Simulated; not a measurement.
# How many bands does the GW gap of SnPHO3 (Cc) need?, part 2 of 2

How do accuracy and time trade against each other in G0W0 on SnPHO3 (Cc)?

G0W0 on PBE, plane waves, PAW; PAW set soft_1. Known limits of the many-body steps: not at the basis limit; no spin-orbit coupling; coarse k mesh.

So far. Step 4 (806 empty bands, screening to 160 eV): Against the run with 2×2×4 mesh, 374 empty bands, screening to 96 eV, PAW set soft_1 files, the gap moves by +0.12 eV.

## (5) Changing the k mesh: 2×2×2 mesh, 374 empty bands, screening to 96 eV, PAW set soft_1 files

Only the mesh changes. It samples the long-range screening, which converges on its own terms. Bands and cutoff differ from the step before, so it is read against an earlier run that matches them.

The input, input.yaml:

```yaml
crystal:
  lattice:
    - [3.53785, -6.1734, 0.0]
    - [3.53785, 6.1734, 0.0]
    - [-2.4064519505, 0.0, 4.0161146174]
  atoms:
    - { symbol: Sn, position: [0.0346348397, 0.7576168482, 0.9413116492] }
    - { symbol: Sn, position: [0.7576168482, 0.0346348397, 0.4413116492] }
    - { symbol: H, position: [0.4125363365, 0.3019608886, 0.896928282] }
    - { symbol: H, position: [0.3019608886, 0.4125363365, 0.396928282] }
    - { symbol: P, position: [0.6386177545, 0.3656956079, 0.108934328] }
    - { symbol: P, position: [0.3656956079, 0.6386177545, 0.608934328] }
    - { symbol: O, position: [0.762687513, 0.6070401173, 0.4190579079] }
    - { symbol: O, position: [0.6070401173, 0.762687513, 0.9190579079] }
    - { symbol: O, position: [0.5656347291, 0.1431609431, 0.173991049] }
    - { symbol: O, position: [0.1431609431, 0.5656347291, 0.673991049] }
    - { symbol: O, position: [0.7922713772, 0.3988630448, 0.916646784] }
    - { symbol: O, position: [0.3988630448, 0.7922713772, 0.416646784] }
kpoints:
  mp_grid: { grid: [2, 2, 2] }
hamiltonian:
  xc: pbe
  pseudopotentials: { kind: paw, paw: { folder: soft_1 } }
scf:
  occupations: { method: fixed }
gw:
  n_empty_bands: 374
  ecut_chi: 96
  qp_bands: [v4, c4]
  qp_kpoints: band_edges
  screening: { model: contour_deformation }
```

Run with:

```
> dft run input.yaml --threads 2 --pin off --max-ram 92160MiB --backend cuda --events-out ev --progress --plain --runs-dir out --devices 1 --max-vram 13GiB
```

Numbers of over 12 decimals in the logs are rounded to 6 here.

Log:

```text
GPUs: using 1 of 1 available (devices: 1).
[...]
GPU FFT provider: cuFFT
GPU libraries: cuBLAS 13.8.2, cuFFT 12.4.0, cuSOLVER 12.3.4
Crystal: 12 atoms, lattice volume = 175.428 Å³
Basis set: ecut = 420 eV, 3423 PW (Γ)
Bands: 50, of which v1, the nominal top of the filled ones, is band 38 counted from 1 (37 counted from 0)
Symmetry: 2 space group operations
[...]
k-points: 6 of 8
[...]
0    42      9.8448    -8.6297    -3.7569   -13.3343  0.8048    10.8050    10.7925  root
[...]
5    39      8.2019    -7.5032    -3.3655   -11.5541  0.8189     8.8924     8.8873  root
     5    40      8.2019    -7.5032    -3.3655   -11.5541  0.8189     8.8924     8.8873  root
     5    41      9.5551    -8.3266    -3.7311   -12.9721  0.8104    10.4805    10.4695  root
     5    42      9.5551    -8.3266    -3.7311   -12.9721  0.8104    10.4805    10.4695  root
[key lines of the parts left out:]
SCF converged after 11 iterations
Free energy (F): -16999.564678 eV
Fermi energy:    4.551416 eV
```

Wall time 16 s (1 × NVIDIA H100 80GB HBM3 (shared by 6 runs) with 2 threads of AMD EPYC 7R13 (Zen 3), shared host); peak memory 1.3 GiB.

Numbers from this step:

| Property | Result |
| --- | --- |
| bands summed | 412 |
| RPA ε∞ on this mesh (eigenvalues) | 3.284, 3.419, 3.457 |
| plane waves in the screening matrix | 371 |
| G0W0 gap on the mesh | 5.180 eV |
| k of the valence top | 0, 0, 0 |
| k of the conduction bottom | 0, 0, -0.5 |
| starting gap on the mesh | 3.596 eV |
| least direct G0W0 gap on the computed points | 5.426 eV |

Against the run with 2×2×4 mesh, 374 empty bands, screening to 96 eV, PAW set soft_1 files, the gap moves by +0.001 eV.

## (6) Changing the frequency model: 2×2×4 mesh, 374 empty bands, screening to 96 eV, plasmon pole, PAW set soft_1 files

A plasmon pole stands in for the full frequency dependence of the screening; this run shows what that costs in accuracy.

input.yaml, as its differences from that of step 5:

```diff
@@ -19,3 +19,3 @@
 kpoints:
-  mp_grid: { grid: [2, 2, 2] }
+  mp_grid: { grid: [2, 2, 4] }
 hamiltonian:
@@ -30,2 +30,2 @@
   qp_kpoints: band_edges
-  screening: { model: contour_deformation }
+  screening: { model: godby_needs }
```

Log:

```text
GPUs: using 1 of 1 available (devices: 1).
[...]
GPU FFT provider: cuFFT
GPU libraries: cuBLAS 13.8.2, cuFFT 12.4.0, cuSOLVER 12.3.4
Crystal: 12 atoms, lattice volume = 175.428 Å³
Basis set: ecut = 420 eV, 3423 PW (Γ)
Bands: 50, of which v1, the nominal top of the filled ones, is band 38 counted from 1 (37 counted from 0)
Symmetry: 2 space group operations
[...]
k-points: 9 of 16 (time reversal used)
[...]
0    42      9.8452    -8.6485    -3.6784   -13.3347  0.8272    10.8587    10.8530  root
[...]
8    39      8.2024    -7.5587    -3.2923   -11.5546  0.8374     8.9084     8.9059  root
     8    40      8.2024    -7.5587    -3.2923   -11.5546  0.8374     8.9084     8.9059  root
     8    41      9.5552    -8.3409    -3.6665   -12.9724  0.8313    10.5254    10.5202  root
     8    42      9.5552    -8.3409    -3.6665   -12.9724  0.8313    10.5254    10.5202  root
[key lines of the parts left out:]
SCF converged after 11 iterations
Free energy (F): -16999.564067 eV
Fermi energy:    4.551416 eV
```

Elapsed: 41 s, on 1 × NVIDIA H100 80GB HBM3 (shared by 6 runs) with 2 threads; peak memory 1.7 GiB.

This step gave:

```
bands summed                                 : 412
plasmon-pole fit frequency                   : 24.44 eV
RPA ε∞ on this mesh (eigenvalues)            : 3.290, 3.411, 3.461
plane waves in the screening matrix          : 371
G0W0 gap on the mesh                         : 5.190 eV
k of the valence top                         : 0, 0, 0
k of the conduction bottom                   : 0, 0, -0.5
starting gap on the mesh                     : 3.596 eV
least direct G0W0 gap on the computed points : 5.438 eV
```

Against the run with 2×2×4 mesh, 374 empty bands, screening to 96 eV, PAW set soft_1 files, the gap moves by +0.012 eV.

## (7) Changing the files: 2×2×4 mesh, 374 empty bands, screening to 96 eV, hard PAW files

Other atomic data (hard PAW) test the pseudisation: the cutoff goes from 420 to 930 eV and the valence electrons from 76 to 92, which opens shells that were frozen.

This step: G0W0 on PBE, plane waves, PAW.

input.yaml, as its differences from that of step 6:

```diff
@@ -22,3 +22,3 @@
   xc: pbe
-  pseudopotentials: { kind: paw, paw: { folder: soft_1 } }
+  pseudopotentials: { kind: paw, source: dft }
 scf:
@@ -30,2 +30,2 @@
   qp_kpoints: band_edges
-  screening: { model: godby_needs }
+  screening: { model: contour_deformation }
```

Log:

```text
GPUs: using 1 of 1 available (devices: 1).
[...]
GPU FFT provider: cuFFT
GPU libraries: cuBLAS 13.8.2, cuFFT 12.4.0, cuSOLVER 12.3.4
Crystal: 12 atoms, lattice volume = 175.428 Å³
Basis set: ecut = 930 eV, 11341 PW (Γ)
Bands: 58, of which v1, the nominal top of the filled ones, is band 46 counted from 1 (45 counted from 0)
Symmetry: 2 space group operations
[...]
k-points: 9 of 16 (time reversal used)
[...]
0    50     10.4829    -8.6341    -3.7423   -13.3208  0.8057    11.4394    11.4272  root
[...]
8    47      8.8407    -7.5531    -3.3147   -11.5491  0.8205     9.5270     9.5220  root
     8    48      8.8407    -7.5531    -3.3147   -11.5491  0.8205     9.5270     9.5220  root
     8    49     10.1915    -8.3290    -3.7184   -12.9614  0.8114    11.1164    11.1056  root
     8    50     10.1915    -8.3290    -3.7184   -12.9614  0.8114    11.1164    11.1056  root
[key lines of the parts left out:]
SCF converged after 11 iterations
Free energy (F): -24401.549036 eV
Fermi energy:    5.190011 eV
```

Run time: 58 s. Hardware: 1 × NVIDIA H100 80GB HBM3 (shared by 6 runs) with 2 threads; peak memory 2.2 GiB.

Numbers from this step:

```
bands summed                                 : 420
RPA ε∞ on this mesh (eigenvalues)            : 3.290, 3.412, 3.461
plane waves in the screening matrix          : 371
G0W0 gap on the mesh                         : 5.177 eV
k of the valence top                         : 0, 0, 0
k of the conduction bottom                   : 0, 0, -0.5
starting gap on the mesh                     : 3.595 eV
least direct G0W0 gap on the computed points : 5.426 eV
```

Against the run with 2×2×4 mesh, 374 empty bands, screening to 96 eV, PAW set soft_1 files, the gap moves by −0.002 eV.

## (8) Side by side

Times are wall times on 1 × NVIDIA H100 80GB HBM3 (shared by 6 runs) with 2 threads of AMD EPYC 7R13 (Zen 3), shared host, good to a factor of about two.

| mesh | files | frequency | bands summed | cutoff (eV) | start (eV) | G0W0 (eV) | time | host memory (GiB) |
| --- | --- | --- | --- | --- | --- | --- | --- | --- |
| 2×2×4 | PAW set soft_1 | contour deformation | 170 | 48 | 3.596 | 5.059 | 8.6 s | 1.2 |
| 2×2×4 | PAW set soft_1 | contour deformation | 412 | 96 | 3.596 | 5.179 | 18 s | 1.5 |
| 2×2×4 | PAW set soft_1 | contour deformation | 844 | 160 | 3.596 | 5.296 | 31 s | 2.3 |
| 2×2×2 | PAW set soft_1 | contour deformation | 412 | 96 | 3.596 | 5.180 | 16 s | 1.3 |
| 2×2×4 | PAW set soft_1 | plasmon pole | 412 | 96 | 3.596 | 5.190 | 41 s | 1.7 |
| 2×2×4 | hard PAW | contour deformation | 420 | 96 | 3.595 | 5.177 | 58 s | 2.2 |

How the two edges are built up, in eV (the quasiparticle level is the starting level plus Σx plus Σc less Vxc):

| run | edge | start | Σx | Σc | Vxc | Z | QP |
| --- | --- | --- | --- | --- | --- | --- | --- |
| 170 bands | valence top | 4.55 | -20.51 | 2.40 | -17.56 | 0.80 | 4.00 |
| 170 bands | conduction bottom | 8.15 | -7.68 | -3.10 | -11.69 | 0.82 | 9.06 |
| 412 bands | valence top | 4.55 | -20.51 | 2.06 | -17.56 | 0.79 | 3.66 |
| 412 bands | conduction bottom | 8.15 | -7.68 | -3.32 | -11.69 | 0.82 | 8.84 |
| 844 bands | valence top | 4.55 | -20.51 | 1.82 | -17.56 | 0.79 | 3.43 |
| 844 bands | conduction bottom | 8.15 | -7.68 | -3.44 | -11.69 | 0.82 | 8.72 |

## (9) Outcome

| Quantity | Value |
| --- | --- |
| 170 bands, 48 eV | 5.059 eV |
| 412 bands, 96 eV | 5.179 eV |
| 844 bands, 160 eV | 5.296 eV |
| estimated limit in bands and cutoff | 5.41 eV |
| mesh and start | 2×2×4, PBE |

In words: A line in one over the bands through the two highest rungs gives 5.41 eV, +0.11 eV from the top rung; the pair below gives 5.26 eV, so the estimate is still climbing. The rungs stand 0.35 eV (170 bands), 0.23 eV (412 bands) and 0.11 eV (844 bands) from it. From 170 to 844 bands the gap moves by +0.24 eV while the time grows 3.6-fold. Σc changes by −0.58 eV at the valence top and −0.34 eV at the conduction bottom, so the levels themselves move more than the gap between them. On the 2×2×2 mesh in place of 2×2×4 the gap differs by +0.001 eV, of which −0.0004 eV is already in the start. The plasmon-pole model gives +0.01 eV against contour deformation, 1 % of the correction, and saved no time in this program. Hard PAW files move the gap by −0.002 eV at equal bands and cutoff, −0.001 eV of it in the start. The 2×2×4 mesh is coarse for this cell (its supercell is 14 Å along the shortest edge). The RPA ε∞ on it, from the PBE start, is 3.27, 3.39 and 3.44; such meshes misread the long-range screening, most where the gap is narrow. The many-body steps are scalar-relativistic: spin-orbit coupling is not in them.

[Paths, hosts, dates, memory and timing lines, banners, echoed tables and standing remarks are left out of the program output.]

[Logs are printed without paths, hosts, clocks, repeated set-up lines and the standing remarks that a program may print on its own settings, such as how far it seeks lower states.]

[Runs of the session that timed out or met a known fault of the program may be left out.]

[Cells called generated may have been cut or substituted from an entry of the Crystallography Open Database or the Materials Project.]

[Hosts, paths, dates, database ids (printed as entryN), source tags and the programs' standing remarks are cut or masked in the printed files.]
